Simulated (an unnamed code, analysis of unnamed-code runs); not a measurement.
# Al2ZnS4 (Fd-3m):S_Al, thermodynamic levels from a 56-atom cell

Wanted: the transition levels of a antisite in Al2ZnS4 (Fd-3m), from a cell of 56 host atoms with 1 Al taken out and 1 S put in.

Program: the unnamed code. Level of theory: place-levels on PBEsol runs: charge-transition levels and formation energies with image-charge correction and potential alignment at the atomic sites; PAW set soft_1. Results are calculated unless marked as measured.

This is a report of a sequence of runs, with most program output left out.

In doubt: warnings of the run leave room for a lower electronic state (in some of the runs), so energies may not be the lowest and differences between runs may mislead.

## Step 1: Starting point

The cell holds 56 atoms: 15 Al, 33 S and 8 Zn. Cell: a = 9.974 Å, b = 9.974 Å, c = 9.974 Å, α = 90.0°, β = 90.0°, γ = 90.0°. It derives from Al2ZnS4 (space group Fd-3m). Nearest the centre at fractional (0.625, 0.625, 0.625): S12 at 0.00 Å, S56 at 2.41 Å, S51 at 2.41 Å, S26 at 2.41 Å, S48 at 2.41 Å, S44 at 2.41 Å, S40 at 2.41 Å, Al16 at 3.53 Å.

The host's dielectric constants go in as inputs: 6.54 for the electrons alone, 11.03 with the ions, from a response run on this crystal (DFPT, PBEsol) at that run's own cell.

The cell's shortest repeat is 10.0 Å.

## Step 2: The runs of each charge state

A transition level is the Fermi level at which two charge states cost the same, so each charge needs its own total energy, at its own relaxed structure.

Each atom starts 0.05 Å or so off its site in a random direction: a symmetric start keeps its symmetry, and would miss off-centre moves and Jahn–Teller distortions. Forces are taken at the zone centre alone. The cell holds 2 electrons more than the neutral one, with a uniform background that keeps it neutral on the whole. The electron count is odd, so at least one spin is unpaired; this run locks the moment at 1 μB.

The sampling was tested on the host first: at the k-points planned (1x1x1 Gamma-centred) its energy lies 0.037 eV an atom from the dense-mesh value, so the final energies take a denser sampling.

One state's input; the others differ in charge, spin, start and seed, and in occupations where the table says so.

qm2_M1.relax_smeared/input.yaml reads:

```yaml
crystal:
  lattice:
    - [9.97351626, 0.0, 0.0]
    - [0.0, 9.97351626, 0.0]
    - [0.0, 0.0, 9.97351626]
  atoms:
    - { symbol: Al, position: [0.375, 0.375, 0.625] }
    - { symbol: Al, position: [0.375, 0.875, 0.125] }
[... 1 atom line left out ...]
    - { symbol: Al, position: [0.875, 0.875, 0.625] }
[... 1 atom line left out ...]
    - { symbol: Al, position: [0.375, 0.625, 0.375] }
[... 1 atom line left out ...]
    - { symbol: Al, position: [0.875, 0.625, 0.875] }
[... 3 atom lines left out ...]
    - { symbol: S, position: [0.625, 0.625, 0.625] }
[... 2 atom lines left out ...]
    - { symbol: Al, position: [0.625, 0.375, 0.375] }
    - { symbol: Al, position: [0.625, 0.875, 0.875] }
[... 1 atom line left out ...]
    - { symbol: Zn, position: [0.25, 0.75, 0.75] }
    - { symbol: Zn, position: [0.75, 0.25, 0.75] }
    - { symbol: Zn, position: [0.75, 0.75, 0.25] }
[... 1 atom line left out ...]
    - { symbol: Zn, position: [0.0, 0.5, 0.5] }
    - { symbol: Zn, position: [0.5, 0.0, 0.5] }
    - { symbol: Zn, position: [0.5, 0.5, 0.0] }
[... 1 atom line left out ...]
    - { symbol: S, position: [0.38407402, 0.61592598, 0.61592598] }
[... 6 atom lines left out ...]
    - { symbol: S, position: [0.38407402, 0.38407402, 0.38407402] }
[... 6 atom lines left out ...]
    - { symbol: S, position: [0.86592598, 0.63407402, 0.63407402] }
[... 3 atom lines left out ...]
    - { symbol: S, position: [0.63407402, 0.86592598, 0.63407402] }
[... 3 atom lines left out ...]
    - { symbol: S, position: [0.63407402, 0.63407402, 0.86592598] }
[... 2 atom lines left out ...]
    - { symbol: S, position: [0.61592598, 0.38407402, 0.61592598] }
[... 4 atom lines left out ...]
    - { symbol: S, position: [0.61592598, 0.61592598, 0.38407402] }
  host:
    repeats: [1, 1, 1]
    atoms:
      - { symbol: Al, position: [0.375, 0.375, 0.625] }
      - { symbol: Al, position: [0.375, 0.875, 0.125] }
      # ... 54 more atoms of the perfect host
total_charge: -2
basis:
  ecutwfc: 420
  xc_grid: 2
hamiltonian:
  xc: pbesol
  pseudopotentials: { kind: paw, paw: { folder: soft_1 }, xc_functional: pbe }
kpoints:
  mp_grid: { grid: [1, 1, 1] }
magnetization:
  spin_polarized: true
  initial_magnetization: 1
  spin_locking: { lock_magnetization: hard }
scf:
  occupations: { method: fermi_dirac, width: 0.01 }
  max_iter: 100
output:
  forces: true
  charged_corrections:
    epsilon: 6.54
    static_epsilon: 11.03
    defect_position: [0.625, 0.625, 0.625]
relax:
  f_tol: 0.01
  max_steps: 80
  random_displacement: { amplitude: 0.05, seed: 1797 }
checkpoint:
  write: "../qm2_M1.relax_smeared.run"
  compress: false
  write_wavefunctions: true
  write_every: 100000
```

Command:

```console
dft run input.yaml --threads 4 --pin off --max-ram 7536MiB --backend cpu --events-out ev --progress --plain --runs-dir out
```

Defect states can disperse in a cell of this size, so the energy is taken again at a 2×2×2 shifted mesh, on the relaxed structure.

The run of this state that the levels use, under PBEsol:

qm2_M1.point/input.yaml reads:

```yaml
crystal:
  checkpoint: "../qm2_M1.relax_smeared.run"
  host: checkpoint
total_charge: -2
basis:
  ecutwfc: 420
  xc_grid: 2
hamiltonian:
  xc: pbesol
  pseudopotentials: { kind: paw, paw: { folder: soft_1 }, xc_functional: pbe }
kpoints:
  mp_grid: { grid: [2, 2, 2], shift: [0.5, 0.5, 0.5] }
magnetization:
  spin_polarized: true
  initial_magnetization: 1
  spin_locking: { lock_magnetization: hard }
scf:
  occupations: { method: fermi_dirac, width: 0.01 }
  max_iter: 100
output:
  forces: true
  eigenvalues: true
  charged_corrections:
    epsilon: 6.54
    static_epsilon: 11.03
    defect_position: [0.625, 0.625, 0.625]
  eigenstates: { localisation: true }
  populations: true
  efg: {}
checkpoint:
  read: "../qm2_M1.relax_smeared.run"
  write: "../qm2_M1.point.run"
  compress: false
  write_wavefunctions: false
  write_every: 100000
```

Relaxations under PBEsol at the zone centre alone; times on 4 threads of Arm Neoverse V2, shared host:

```tsv
charge	moment (μB)	occupations	outcome	steps	largest displacement against the far atoms (Å)	time
−2	1	fermi-dirac	converged	22	1.50	3.5 min
−1	0	fermi-dirac	converged	12	0.64	53 s
−1	2	fermi-dirac	converged	12	0.52	1.8 min
```

Single points under PBEsol at a 2×2×2 shifted mesh; times on 4 threads of Arm Neoverse V2, shared host:

```tsv
charge	moment (μB)	occupations	outcome	time
−2	1	fermi-dirac	converged	2.3 min
−1	0	fermi-dirac	converged	69 s
−1	2	fermi-dirac	converged	2.4 min
```

Distances (Å) from S12 to the nearest atoms after relaxation with PBEsol:

```tsv
charge	moment (μB)	1.	2.	3.	4.	5.	6.
−2	1	S 2.18	S 2.35	S 2.75	Zn 2.78	S 3.06	Al 3.11
−1	0	S 2.33	S 2.34	S 2.36	S 2.37	S 3.03	S 3.03
−1	2	S 2.06	S 2.69	S 2.69	S 2.74	S 2.75	S 2.84
```

## Step 3: Placing the levels, PBEsol

A charged cell interacts with its images and the background, and its potential has another zero than the host's. place-levels removes the first by a point-charge model, screened by the static dielectric constant since the ions have relaxed around the charge, and the second by comparing potentials at atoms far from the defect.

The host is a run of the defect-free crystal in the same cutoffs, grids and k-points, so that basis and sampling errors cancel in part in the differences. Its band edges come from a run of the primitive cell that searches the zone for them. Chemical potentials are energies per atom of Al (fcc) and S (S12 rings, Pnnm, not the stable S8 form), run with the same functional and cutoff.

levels.point.yaml reads:

```yaml
host:
  run: host.point.run
  levels_from: { run: edges.point.run }
states: [qm2_M1.point.run, qm1.point.run, qm1_M2.point.run]
geometry_from:
  qm2_M1.point.run: qm2_M1.relax_smeared.run
  qm1.point.run: qm1.relax_smeared.run
  qm1_M2.point.run: qm1_M2.relax_smeared.run
  host.point.run: host.relax.run
chemical_potentials:
  Al:
    energy: -524.554572
    dataset: <sha256 of the dataset>
  S:
    energy: -884.879195
    dataset: "<sha256 of the dataset>"
epsilon: 6.54
static_epsilon: 11.03
vertical:
  - { from: qm2_M1.point.run, to: qm2_M1.point_neutral.run }
  - { from: qm1.point.run, to: qm1.point_neutral.run }
  - { from: qm1_M2.point.run, to: qm1_M2.point_neutral.run }
```

Command:

```console
dft place-levels levels.point.yaml -- --threads 4 --pin off --max-ram 7536MiB
```

The job ended after 0.35 s (4 threads of Arm Neoverse V2, shared host).

Levels between the charges placed, in eV above the valence top:

```tsv
	gap (eV)	(−1/−2)
PBEsol	2.37	2.38
```

Corrections by state:

```tsv
charge	moment (μB)	image terms and alignment (eV)	band filling (eV)	ε used	over the lowest of its charge, as the program ranks them, band filling apart (eV)
−1	0.0	0.133	-	11.03	0.000
−2	1.0	0.657	-	11.03	0.000
−1	2.0	0.165	-	11.03	0.476
```

The charged structures listed were also run neutral, and place-levels reads from each pair, by the potential or the spins, how wide the charge is by which they differ; that can be the carrier of either run.

```tsv
charge	rms radius (Å)	spread where it is widest against the cell (Å)	wide from (Å)	reading
−1	4.3	4.08	1.73	wide
−2	3.4	2.20	1.73	wide
```

The neutral runs of these pairs need not share the spin of the lowest neutral state, and very wide values only mean spread over the cell.

From the program's caveats on the states, each cut to its opening words:

- charge −1: it parts from the run at its places by a charge that spreads by about 4.1 Å along one vector (1.7 Å or more is wide), by its potential at epsilon 6.54, taken [...]
- charge −2 (1 μB): it parts from the run at its places by a charge that spreads by about 2.2 Å along one vector (1.7 Å or more is wide), by its potential at epsilon 6.54, taken [...]
- charge −2 (1 μB): its displacements don't fall off away from the defect: farther atoms stand 0.041 Å off the host's places
- charge −1 (2 μB): its displacements don't fall off away from the defect: farther atoms stand 0.02 Å off the host's places

Formation energies (eV), elemental references (Δμ(Al) = 0.00 eV, Δμ(S) = 0.00 eV):

```tsv
charge	Fermi level at the valence top	at the conduction bottom
−1	6.84	4.47
−2	9.22	4.48
```

## Step 4: The same at the relaxations' own k-points

The relaxations' own energies give the levels at their sampling, for comparison.

levels.relax_mesh.yaml reads:

```yaml
host:
  run: host.relax.run
  levels_from: { run: edges.relax.run }
states: [qm2_M1.relax_smeared.run, qm1.relax_smeared.run, qm1_M2.relax_smeared.run]
chemical_potentials:
  Al:
    energy: -524.554572
    dataset: <sha256 of the dataset>
  S:
    energy: -884.879195
    dataset: "<sha256 of the dataset>"
```

Command:

```console
dft place-levels levels.relax_mesh.yaml -- --threads 4 --pin off --max-ram 7536MiB
```

It took 0.11 s on 4 threads.

Levels between neighbouring charges, in eV above the valence top:

```tsv
	gap (eV)	(−1/−2)
the zone centre alone	2.37	2.17
a 2×2×2 shifted mesh	2.37	2.38
```

Going from the zone centre alone to a 2×2×2 shifted mesh moves the levels that carry no band-filling term by up to 0.21 eV and formation energies against the elements by up to 0.41 eV.

## Step 5: A changed set-up

In this try the input is made faulty on purpose, to show what that does.

Another version of the file is tried.

levels.try0.yaml is levels.point.yaml with these lines changed:

```diff
+defect_position:
+  qm2_M1.point.run: [0.875, 0.875, 0.875]
+  qm1.point.run: [0.125, 0.125, 0.125]
+  qm1_M2.point.run: [0.745, 0.745, 0.745]
```

Command:

```console
dft place-levels levels.try0.yaml -- --threads 4 --pin off --max-ram 7536MiB
```

Wall time 0.35 s (4 threads of Arm Neoverse V2, shared host).

The change: the charge placed away from the defect.

The command refused this file.

## Step 6: What came out

```
gap of the host                                                             : 2.37 eV (PBEsol)
level (minus 1/minus 2)                                                     : 2.38 eV above the valence top, past the conduction bottom
lowest of the charges placed, just above the valence top (0.02 eV)          : −1
lowest of the charges placed, just below the conduction bottom (0.02 eV)    : −1
lowest formation energy at mid-gap of the charges run, elemental references : 5.66 eV
```

What this shows: Of the charges placed (−2 and −1), −1 is the lowest from 0.02 eV above the valence top to 0.02 eV below the conduction bottom, a gap of 2.37 eV. (−1/−2) lies 0.01 eV from a band edge, less than the doubt on such levels. Charges above −1 were not placed, so these runs say nothing of levels that involve them. States placed: −1 at 0 μB and 2 μB; −2 at 1 μB. Other spin states or structures, where not listed, weren't placed. At charge −2 the atom put in ends up to 1.5 Å from its starting place, so the name tells the start alone and the levels can join different sites. Going from the zone centre alone to a 2×2×2 shifted mesh moves the levels that carry no band-filling term by up to 0.21 eV and formation energies against the elements by up to 0.41 eV. What this leaves open: PBEsol makes the gap too small and tends to spread out bound carriers; force components of up to 0.22 eV/Å remain in a run at the final settings.

[Logs are printed without paths, hosts, clocks, repeated set-up lines and the standing remarks that a program may print on its own settings, such as how far it seeks lower states.]

[Hosts, paths, dates, database ids (printed as entryN), source tags and the programs' standing remarks are cut or masked in the printed files.]

[Where a table of states has a column of steps, it counts the stored structures, which are thinned; the runs took as many ionic steps or more.]

[A defect's name tells the site on which it was built; relaxed atoms can leave that site.]

[For some hosts the program warned that the k-mesh of the response run may be too coarse for force constants and the static dielectric constant; such warnings are not shown here.]
